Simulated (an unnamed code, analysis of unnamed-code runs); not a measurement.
Records of electronic-structure calculations.

```
! title: K4ZnP2 (R-3m), nudged elastic band: V_K hop (3.9 Å) (q = −1)
! method: plane-wave PAW DFT, PBEsol; relaxation of all atoms of a defect supercell at fixed charge in a uniform background (and 3 further levels or steps)
! program: unnamed code
! settings of one run: cutoff 420 eV, 1×1×1 k-mesh, hop length ideal 3.88188 Å
! cost: 5 runs, 8.8 min in all on 4 threads of Arm Neoverse V2, shared host (the runs of this entry)
! notes: The cell carries charge −1 in a uniform background. One k-point samples the zone, so gaps and level spacings can miss the band edges. Limits: one k-point off the zone centre stands for the whole zone.
! barrier forward: 0.36 eV
! barrier backward: 0.36 eV
! end less start: 0.00 eV
! hop length: 3.50 Å
! band iterations, as the log counts them: 10
! saddle search from image 3: 0.36 eV
CELL_PARAMETERS angstrom
-5.57644 9.65868 0.00000
-11.15289 0.00000 0.00000
-2.78822 1.60978 8.63753
ATOMIC_POSITIONS crystal
K 0.59245 0.59233 0.38249
K 0.10251 0.10237 0.37750
K 0.30755 0.30743 0.15010
K 0.21261 0.21250 0.80798
Zn 0.99781 0.99766 0.00348
P 0.45784 0.45764 0.24462
P 0.04265 0.04261 0.74928
K 0.40061 0.89361 0.63046
K 0.12086 0.59346 0.38884
K 0.30516 0.81176 0.13976
K 0.21471 0.67191 0.80666
Zn 0.99566 0.50125 0.00987
P 0.45344 0.95679 0.26374
P 0.02640 0.54881 0.75691
K 0.89369 0.40054 0.63055
K 0.59363 0.12064 0.38872
K 0.81190 0.30499 0.13983
K 0.67198 0.21466 0.80649
Zn 0.50139 0.99555 0.00974
P 0.95695 0.45329 0.26386
P 0.54891 0.02629 0.75678
K 0.89253 0.89239 0.63462
K 0.80471 0.80457 0.17581
K 0.69040 0.69029 0.86489
Zn 0.50310 0.50295 0.99216
P 0.95655 0.95640 0.25952
P 0.55343 0.55337 0.74014
```

```
! title: K4ZnP2 (R-3m), nudged elastic band: V_K hop (3.9 Å) (q = 0)
! method: plane-wave PAW DFT, PBEsol; relaxation of all atoms of a defect supercell (and 2 further levels or steps)
! program: unnamed code
! settings of one run: cutoff 420 eV, 1×1×1 k-mesh, hop length ideal 3.88188 Å
! cost: 5 runs, 27 min in all on 4 threads of Arm Neoverse V2, shared host (the runs of this entry)
! notes: The run is spin-polarised, with a total moment of 1.00 μB a cell (absolute 1.19). One k-point samples the zone, so gaps and level spacings can miss the band edges. Keep in mind: one k-point off the zone centre stands for the whole zone; PBEsol makes the gap too small and tends to spread out bound carriers.
! barrier forward: 0.33 eV
! barrier backward: 0.33 eV
! end less start: 0.00 eV
! hop length: 3.45 Å
! band iterations, as the log counts them: 11
CELL_PARAMETERS angstrom
-5.57644 9.65868 0.00000
-11.15289 0.00000 0.00000
-2.78822 1.60978 8.63753
ATOMIC_POSITIONS crystal
K 0.59056 0.59072 0.38323
K 0.10169 0.10179 0.37618
K 0.30703 0.30754 0.14990
K 0.21374 0.21421 0.80318
Zn 0.99799 0.99832 0.00188
P 0.45642 0.45664 0.24580
P 0.04346 0.04413 0.74799
K 0.40049 0.89291 0.63233
K 0.11831 0.59313 0.38741
K 0.30422 0.81246 0.14099
K 0.21303 0.67248 0.80642
Zn 0.99433 0.50149 0.01076
P 0.45258 0.95622 0.26396
P 0.02411 0.55023 0.75818
K 0.89236 0.40121 0.63230
K 0.59275 0.11865 0.38732
K 0.81223 0.30445 0.14093
K 0.67192 0.21359 0.80628
Zn 0.50096 0.99474 0.01079
P 0.95605 0.45291 0.26391
P 0.54970 0.02449 0.75821
K 0.89403 0.89440 0.63388
K 0.80438 0.80483 0.17646
K 0.68874 0.68916 0.86601
Zn 0.50168 0.50208 0.99389
P 0.95596 0.95627 0.25758
P 0.55163 0.55221 0.74251
```

[Logs are printed without paths, hosts, clocks, repeated set-up lines and the standing remarks that a program may print on its own settings, such as how far it seeks lower states.]

[Hosts, paths, dates, database ids (printed as entryN), source tags and the programs' standing remarks are cut or masked in the printed files.]
